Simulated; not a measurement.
# Calculated records

```yaml
crystal:
  lattice:
    - [0.0, 2.7903917, 2.7903917]
    - [2.7903917, 0.0, 2.7903917]
    - [2.7903917, 2.7903917, 0.0]
  atoms:
    - { symbol: Ba, position: [0.0, 0.0, 0.0] }
    - { symbol: O, position: [0.5, 0.5, 0.5] }
basis:
  ecutwfc: 420
  xc_grid: 2
hamiltonian:
  xc: pbesol
  pseudopotentials: { kind: paw, paw: { folder: soft_1 }, xc_functional: pbe }
kpoints:
  mp_grid: { grid: [8, 8, 8] }
scf:
  occupations: { method: fermi_dirac, width: 0.01 }
  max_iter: 150
output:
  forces: true
  stress: true
relax:
  f_tol: 0.01
  max_steps: 60
  cell: {}
checkpoint:
  write: "../pbesol.run"
  compress: false
  write_wavefunctions: false
  write_every: 100000
# title: The energy per atom of BaO (Fm-3m)
# method: plane-wave PAW DFT, PBEsol; relaxation of a reference phase for chemical potentials; PAW set soft_1
# program: unnamed code
# settings: cutoff 420 eV, 8×8×8 k-mesh, smearing width 0.01 eV, PAW set soft 1
# cost: 1 run, 2.5 s in all on 4 threads of Arm Neoverse V2, shared host (the runs of this entry)
# formation energy from Ba (bcc) and O (O2 molecule): -2.595 eV/atom
# volume per atom, start and end: 21.73 and 20.68 Å³
# cell vectors at the end, lengths: 3.882, 3.882, 3.882 Å
```

[Logs are printed without paths, hosts, clocks, repeated set-up lines and the standing remarks that a program may print on its own settings, such as how far it seeks lower states.]

[Hosts, paths, dates, database ids (printed as entryN), source tags and the programs' standing remarks are cut or masked in the printed files.]
